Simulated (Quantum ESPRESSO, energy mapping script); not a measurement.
**MnO (Manganosite): exchange couplings from total energies**

How strongly do the moments of MnO (Manganosite) couple under PBE+U (4 eV), QE, GBRV? The plan is to run several orders and fit a Heisenberg model.

Method: PBE with U = 4 eV on Mn d, ortho-atomic projectors; plane waves, U on orthogonalised atomic orbitals unless named otherwise, collinear spin, no spin–orbit coupling, in Quantum ESPRESSO 7.5.

Experimental background.

For MnO, rock salt (powder), “Magnetic structure determination from the magnetic pair distribution function (mPDF): ground state of MnO” (2014, arxiv:1410.6377) quotes earlier work: ordering temperature (Neel temperature) 118 K [literature value from earlier neutron diffraction studies, not measured on this sample].

Report form: the programs' logs are mostly left out.

## (1) Set-up

The structure is cubic, space group Fm-3m (No. 225). The conventional cell has a = 4.446 Å, b = 4.446 Å, c = 4.446 Å, α = 90.00°, β = 90.00°, γ = 90.00°. Nearest to Mn lie 6 O at 2.22 Å. Nearest to O lie 6 Mn at 2.22 Å. Farther neighbours and most contacts between anions are not listed.

A Hubbard U penalises fractional filling of the shell. It raises the cost of virtual hops to the neighbours, so couplings that rest on such hops usually weaken. These runs use Quantum ESPRESSO.

## (2) A first run with parallel moments

One run in the crystal's own cell, under PBE with U = 3 eV on Mn d, ortho-atomic projectors, Quantum ESPRESSO with GBRV potentials, shows which elements keep a moment. Transition or f elements with 0.3 μB or more enter the spin model; moments induced on other atoms do not.

Input file pw.in:

```
&control
  calculation = 'scf'
  prefix = 'pw'
  outdir = './tmp/'
  pseudo_dir = './pseudo/'
  verbosity = 'low'
/
&system
  ibrav = 0
  nat = 2
  ntyp = 2
  ecutwfc = 45
  ecutrho = 360
  nbnd = 21
  occupations = 'smearing'
  smearing = 'fd'
  degauss = 0.00367493
  nspin = 2
  starting_magnetization(1) = 0.3000
/
&electrons
  conv_thr = 5.0e-09
  electron_maxstep = 120
  mixing_beta = 0.3
  mixing_mode = 'plain'
/
ATOMIC_SPECIES
  Mn 54.9380 Mn.upf
  O 15.9990 O.upf
CELL_PARAMETERS angstrom
  0.00000000 2.22300000 2.22300000
  2.22300000 0.00000000 2.22300000
  2.22300000 2.22300000 0.00000000
ATOMIC_POSITIONS crystal
  Mn 0.00000000 0.00000000 0.00000000
  O 0.50000000 0.50000000 0.50000000
K_POINTS automatic
  9 9 9 0 0 0
HUBBARD {ortho-atomic}
U Mn-3d 3
```

On the command line:

```sh
$ OMP_NUM_THREADS=1 mpirun -n 8 pw.x -nk 8 -in pw.in > pw.out
```

Elapsed: 3 s, on 8 MPI ranks of Arm Neoverse V2, shared host; peak memory 0.54 GiB.

Spin moment in the sphere by atom:

```csv
atom,spin moment in the sphere (μB)
Mn1,4.27
O2,0.20
```

The run ends ferromagnetic; Mn carries the moments.

## (3) Parallel start in cell A (4 atoms)

The parallel order is the zero of energy for this cell and mesh.

The potential files are GBRV's for PBE; pw.x takes the functional from them.

Input file pw.in:

```
&control
  calculation = 'scf'
  prefix = 'pw'
  outdir = './tmp/'
  pseudo_dir = './pseudo/'
  verbosity = 'low'
/
&system
  ibrav = 0
  nat = 4
  ntyp = 2
  ecutwfc = 45
  ecutrho = 360
  nbnd = 38
  occupations = 'smearing'
  smearing = 'fd'
  degauss = 0.00367493
  nspin = 2
  starting_magnetization(1) = 0.3000
/
&electrons
  conv_thr = 1.0e-08
  electron_maxstep = 120
  mixing_beta = 0.3
  mixing_mode = 'plain'
/
ATOMIC_SPECIES
  Mn 54.9380 Mn.upf
  O 15.9990 O.upf
CELL_PARAMETERS angstrom
  0.00000000 -2.22300000 -2.22300000
  0.00000000 2.22300000 -2.22300000
  4.44600000 0.00000000 0.00000000
ATOMIC_POSITIONS crystal
  Mn 0.50000000 0.50000000 0.50000000
  Mn 0.00000000 0.00000000 0.00000000
  O 0.50000000 0.50000000 0.00000000
  O 0.00000000 0.00000000 0.50000000
K_POINTS automatic
  9 9 7 0 0 0
HUBBARD {ortho-atomic}
U Mn-3d 4
```

It took 12 s on 8 MPI ranks; peak memory 0.76 GiB.

Spin moment in the sphere by atom:

| atom | spin moment in the sphere (μB) |
| --- | --- |
| Mn1 | 4.29 |
| Mn2 | 4.29 |
| O3 | 0.18 |
| O4 | 0.18 |

The run ends ferromagnetic.

## (4) Order 2: compensated +−, cell A of 4 atoms

This order reverses 8 of the 12 neighbours at 3.14 Å, 0 of the 6 neighbours at 4.45 Å and 16 of the 24 neighbours at 5.45 Å, counted for an average magnetic atom.

Changes to pw.in since step 3:

```diff
@@ -10,6 +10,6 @@
   nat = 4
-  ntyp = 2
+  ntyp = 3
   ecutwfc = 45
   ecutrho = 360
-  nbnd = 38
+  nbnd = 33
   occupations = 'smearing'
@@ -19,2 +19,3 @@
   starting_magnetization(1) = 0.3000
+  starting_magnetization(2) = -0.3000
 /
@@ -27,3 +28,4 @@
 ATOMIC_SPECIES
-  Mn 54.9380 Mn.upf
+  Mn1 54.9380 Mn.upf
+  Mn2 54.9380 Mn.upf
   O 15.9990 O.upf
@@ -34,4 +36,4 @@
 ATOMIC_POSITIONS crystal
-  Mn 0.50000000 0.50000000 0.50000000
-  Mn 0.00000000 0.00000000 0.00000000
+  Mn1 0.50000000 0.50000000 0.50000000
+  Mn2 0.00000000 0.00000000 0.00000000
   O 0.50000000 0.50000000 0.00000000
@@ -41,2 +43,3 @@
 HUBBARD {ortho-atomic}
-U Mn-3d 4
+U Mn1-3d 4
+U Mn2-3d 4
```

Elapsed: 12 s, on 8 MPI ranks; peak memory 0.77 GiB.

Spin moment in the sphere by atom:

```
atom  spin moment in the sphere (μB)
 Mn1                            4.28
 Mn2                           -4.28
  O3                           -0.06
  O4                            0.06
```

The run ends antiferromagnetic, 58.47 meV a magnetic atom below the parallel order of its cell.

## (5) Order 3: parallel, cell B of 4 atoms

A new cell needs its own zero of energy.

This run holds the same structure in another cell (c 4.446 → 5.445 Å, α 90.0 → 73.2°, β 90.0 → 73.2°, γ 90.0 → 60.0°).

Input file pw.in:

```
&control
  calculation = 'scf'
  prefix = 'pw'
  outdir = './tmp/'
  pseudo_dir = './pseudo/'
  verbosity = 'low'
/
&system
  ibrav = 0
  nat = 4
  ntyp = 2
  ecutwfc = 45
  ecutrho = 360
  nbnd = 38
  occupations = 'smearing'
  smearing = 'fd'
  degauss = 0.00367493
  nspin = 2
  starting_magnetization(1) = 0.3000
/
&electrons
  conv_thr = 1.0e-08
  electron_maxstep = 120
  mixing_beta = 0.3
  mixing_mode = 'plain'
/
ATOMIC_SPECIES
  Mn 54.9380 Mn.upf
  O 15.9990 O.upf
CELL_PARAMETERS angstrom
  0.00000000 -2.22300000 -2.22300000
  -2.22300000 0.00000000 -2.22300000
  2.22300000 2.22300000 -4.44600000
ATOMIC_POSITIONS crystal
  Mn 0.50000000 0.50000000 0.50000000
  Mn 0.00000000 0.00000000 0.00000000
  O 0.75000000 0.75000000 0.75000000
  O 0.25000000 0.25000000 0.25000000
K_POINTS automatic
  11 11 11 0 0 0
HUBBARD {ortho-atomic}
U Mn-3d 4
```

It took 30 s on 8 MPI ranks; peak memory 0.98 GiB; 4 min of CPU time.

The run ends ferromagnetic. For each magnetic atom its energy differs from the parallel run of the first cell by -0.07 meV, an error that one common reference would have brought in.

## (6) Order 4: compensated +−, cell B of 4 atoms

This order reverses 6 of the 12 neighbours at 3.14 Å, 6 of the 6 neighbours at 4.45 Å and 12 of the 24 neighbours at 5.45 Å, counted for an average magnetic atom.

Changes to pw.in since step 5:

```diff
@@ -10,6 +10,6 @@
   nat = 4
-  ntyp = 2
+  ntyp = 3
   ecutwfc = 45
   ecutrho = 360
-  nbnd = 38
+  nbnd = 33
   occupations = 'smearing'
@@ -19,2 +19,3 @@
   starting_magnetization(1) = 0.3000
+  starting_magnetization(2) = -0.3000
 /
@@ -27,3 +28,4 @@
 ATOMIC_SPECIES
-  Mn 54.9380 Mn.upf
+  Mn1 54.9380 Mn.upf
+  Mn2 54.9380 Mn.upf
   O 15.9990 O.upf
@@ -34,4 +36,4 @@
 ATOMIC_POSITIONS crystal
-  Mn 0.50000000 0.50000000 0.50000000
-  Mn 0.00000000 0.00000000 0.00000000
+  Mn1 0.50000000 0.50000000 0.50000000
+  Mn2 0.00000000 0.00000000 0.00000000
   O 0.75000000 0.75000000 0.75000000
@@ -41,2 +43,3 @@
 HUBBARD {ortho-atomic}
-U Mn-3d 4
+U Mn1-3d 4
+U Mn2-3d 4
```

Elapsed: 26 s, on 8 MPI ranks; peak memory 0.97 GiB.

The run ends antiferromagnetic, 76.95 meV a magnetic atom below the parallel order of its cell.

## (7) Order 5: parallel, cell C of 6 atoms

Input file pw.in:

```
&control
  calculation = 'scf'
  prefix = 'pw'
  outdir = './tmp/'
  pseudo_dir = './pseudo/'
  verbosity = 'low'
/
&system
  ibrav = 0
  nat = 6
  ntyp = 2
  ecutwfc = 45
  ecutrho = 360
  nbnd = 54
  occupations = 'smearing'
  smearing = 'fd'
  degauss = 0.00367493
  nspin = 2
  starting_magnetization(1) = 0.3000
/
&electrons
  conv_thr = 1.5e-08
  electron_maxstep = 120
  mixing_beta = 0.3
  mixing_mode = 'plain'
/
ATOMIC_SPECIES
  Mn 54.9380 Mn.upf
  O 15.9990 O.upf
CELL_PARAMETERS angstrom
  0.00000000 2.22300000 2.22300000
  -2.22300000 0.00000000 -2.22300000
  -4.44600000 -4.44600000 4.44600000
ATOMIC_POSITIONS crystal
  Mn 0.00000000 0.00000000 0.00000000
  Mn 0.33333333 0.66666667 0.66666667
  Mn 0.66666667 0.33333333 0.33333333
  O 0.66666667 0.33333333 0.83333333
  O 0.00000000 0.00000000 0.50000000
  O 0.33333333 0.66666667 0.16666667
K_POINTS automatic
  11 11 4 0 0 0
HUBBARD {ortho-atomic}
U Mn-3d 4
```

The job ended after 30 s (8 MPI ranks; peak memory 1.1 GiB; 4.1 min of CPU time).

The run ends ferromagnetic. For each magnetic atom its energy differs from the parallel run of the first cell by -0.06 meV, an error that one common reference would have brought in.

## (8) Run 6 (uncompensated ++−; cell C, 6 atoms)

This order reverses 4 of the 12 neighbours at 3.14 Å, 4 of the 6 neighbours at 4.45 Å and 12 of the 24 neighbours at 5.45 Å, counted for an average magnetic atom.

Changes to pw.in since step 7:

```diff
@@ -10,6 +10,6 @@
   nat = 6
-  ntyp = 2
+  ntyp = 3
   ecutwfc = 45
   ecutrho = 360
-  nbnd = 54
+  nbnd = 49
   occupations = 'smearing'
@@ -19,2 +19,3 @@
   starting_magnetization(1) = 0.3000
+  starting_magnetization(2) = -0.3000
 /
@@ -27,3 +28,4 @@
 ATOMIC_SPECIES
-  Mn 54.9380 Mn.upf
+  Mn1 54.9380 Mn.upf
+  Mn2 54.9380 Mn.upf
   O 15.9990 O.upf
@@ -34,5 +36,5 @@
 ATOMIC_POSITIONS crystal
-  Mn 0.00000000 0.00000000 0.00000000
-  Mn 0.33333333 0.66666667 0.66666667
-  Mn 0.66666667 0.33333333 0.33333333
+  Mn1 0.00000000 0.00000000 0.00000000
+  Mn1 0.33333333 0.66666667 0.66666667
+  Mn2 0.66666667 0.33333333 0.33333333
   O 0.66666667 0.33333333 0.83333333
@@ -43,2 +45,3 @@
 HUBBARD {ortho-atomic}
-U Mn-3d 4
+U Mn1-3d 4
+U Mn2-3d 4
```

It took 37 s on 8 MPI ranks; peak memory 1.1 GiB.

The run ends ferrimagnetic, 53.47 meV a magnetic atom below the parallel order of its cell.

## (9) Run 7 (parallel; cell D, 6 atoms)

The parallel order again, as the reference for this cell.

This run holds the same structure in another cell (b 3.144 → 4.446 Å, c 7.701 → 5.445 Å, α 90.0 → 114.1°, β 90.0 → 106.8°, γ 120.0 → 90.0°).

Input file pw.in:

```
&control
  calculation = 'scf'
  prefix = 'pw'
  outdir = './tmp/'
  pseudo_dir = './pseudo/'
  verbosity = 'low'
/
&system
  ibrav = 0
  nat = 6
  ntyp = 2
  ecutwfc = 45
  ecutrho = 360
  nbnd = 54
  occupations = 'smearing'
  smearing = 'fd'
  degauss = 0.00367493
  nspin = 2
  starting_magnetization(1) = 0.3000
/
&electrons
  conv_thr = 1.5e-08
  electron_maxstep = 120
  mixing_beta = 0.3
  mixing_mode = 'plain'
/
ATOMIC_SPECIES
  Mn 54.9380 Mn.upf
  O 15.9990 O.upf
CELL_PARAMETERS angstrom
  0.00000000 -2.22300000 -2.22300000
  -4.44600000 0.00000000 0.00000000
  2.22300000 4.44600000 -2.22300000
ATOMIC_POSITIONS crystal
  Mn 0.66666667 0.66666667 0.33333333
  Mn 0.33333333 0.33333333 0.66666667
  Mn 0.00000000 0.00000000 0.00000000
  O 0.66666667 0.16666667 0.33333333
  O 0.33333333 0.83333333 0.66666667
  O 0.00000000 0.50000000 0.00000000
K_POINTS automatic
  10 10 10 0 0 0
HUBBARD {ortho-atomic}
U Mn-3d 4
```

It took 86 s on 8 MPI ranks; peak memory 1.6 GiB.

The run ends ferromagnetic. For each magnetic atom its energy differs from the parallel run of the first cell by -0.07 meV, an error that one common reference would have brought in.

## (10) Order 8: uncompensated ++−, cell D of 6 atoms

This order reverses 6.67 of the 12 neighbours at 3.14 Å, 2.67 of the 6 neighbours at 4.45 Å and 8 of the 24 neighbours at 5.45 Å, counted for an average magnetic atom.

Changes to pw.in since step 9:

```diff
@@ -10,6 +10,6 @@
   nat = 6
-  ntyp = 2
+  ntyp = 3
   ecutwfc = 45
   ecutrho = 360
-  nbnd = 54
+  nbnd = 49
   occupations = 'smearing'
@@ -19,2 +19,3 @@
   starting_magnetization(1) = 0.3000
+  starting_magnetization(2) = -0.3000
 /
@@ -27,3 +28,4 @@
 ATOMIC_SPECIES
-  Mn 54.9380 Mn.upf
+  Mn1 54.9380 Mn.upf
+  Mn2 54.9380 Mn.upf
   O 15.9990 O.upf
@@ -34,5 +36,5 @@
 ATOMIC_POSITIONS crystal
-  Mn 0.66666667 0.66666667 0.33333333
-  Mn 0.33333333 0.33333333 0.66666667
-  Mn 0.00000000 0.00000000 0.00000000
+  Mn1 0.66666667 0.66666667 0.33333333
+  Mn1 0.33333333 0.33333333 0.66666667
+  Mn2 0.00000000 0.00000000 0.00000000
   O 0.66666667 0.16666667 0.33333333
@@ -43,2 +45,3 @@
 HUBBARD {ortho-atomic}
-U Mn-3d 4
+U Mn1-3d 4
+U Mn2-3d 4
```

Run time: 77 s. Hardware: 8 MPI ranks; peak memory 1.6 GiB; 10 min of CPU time.

The run ends ferrimagnetic, 65.63 meV a magnetic atom below the parallel order of its cell.

## (11) Parallel start in cell E (6 atoms)

This run holds the same structure in another cell (b 4.446 → 3.144 Å, c 5.445 → 7.030 Å, α 114.1 → 102.9°, β 106.8 → 102.9°).

Input file pw.in:

```
&control
  calculation = 'scf'
  prefix = 'pw'
  outdir = './tmp/'
  pseudo_dir = './pseudo/'
  verbosity = 'low'
/
&system
  ibrav = 0
  nat = 6
  ntyp = 2
  ecutwfc = 45
  ecutrho = 360
  nbnd = 54
  occupations = 'smearing'
  smearing = 'fd'
  degauss = 0.00367493
  nspin = 2
  starting_magnetization(1) = 0.3000
/
&electrons
  conv_thr = 1.5e-08
  electron_maxstep = 120
  mixing_beta = 0.3
  mixing_mode = 'plain'
/
ATOMIC_SPECIES
  Mn 54.9380 Mn.upf
  O 15.9990 O.upf
CELL_PARAMETERS angstrom
  0.00000000 2.22300000 2.22300000
  0.00000000 2.22300000 -2.22300000
  -6.66900000 -2.22300000 0.00000000
ATOMIC_POSITIONS crystal
  Mn 0.00000000 0.00000000 0.00000000
  Mn 0.33333333 0.33333333 0.66666667
  Mn 0.66666667 0.66666667 0.33333333
  O 0.83333333 0.83333333 0.66666667
  O 0.16666667 0.16666667 0.33333333
  O 0.50000000 0.50000000 0.00000000
K_POINTS automatic
  10 10 10 0 0 0
HUBBARD {ortho-atomic}
U Mn-3d 4
```

The job ended after 52 s (8 MPI ranks; peak memory 1.3 GiB; 6.9 min of CPU time).

The run ends ferromagnetic. For each magnetic atom its energy differs from the parallel run of the first cell by -0.07 meV, an error that one common reference would have brought in.

[end of part 1 of 2]

[Logs and program files are shortened in this print: banners, set-up blocks, solver, clock and traceback lines can be left out without a mark of their own.]

[Logs are printed without paths, hosts, clocks, repeated set-up lines and the standing remarks that a program may print on its own settings, such as how far it seeks lower states.]

[Hosts, paths, dates, database ids (printed as entryN), source tags and the programs' standing remarks are cut or masked in the printed files.]

[Where a cell is said to come from a database of computed structures, the database is the Materials Project.]
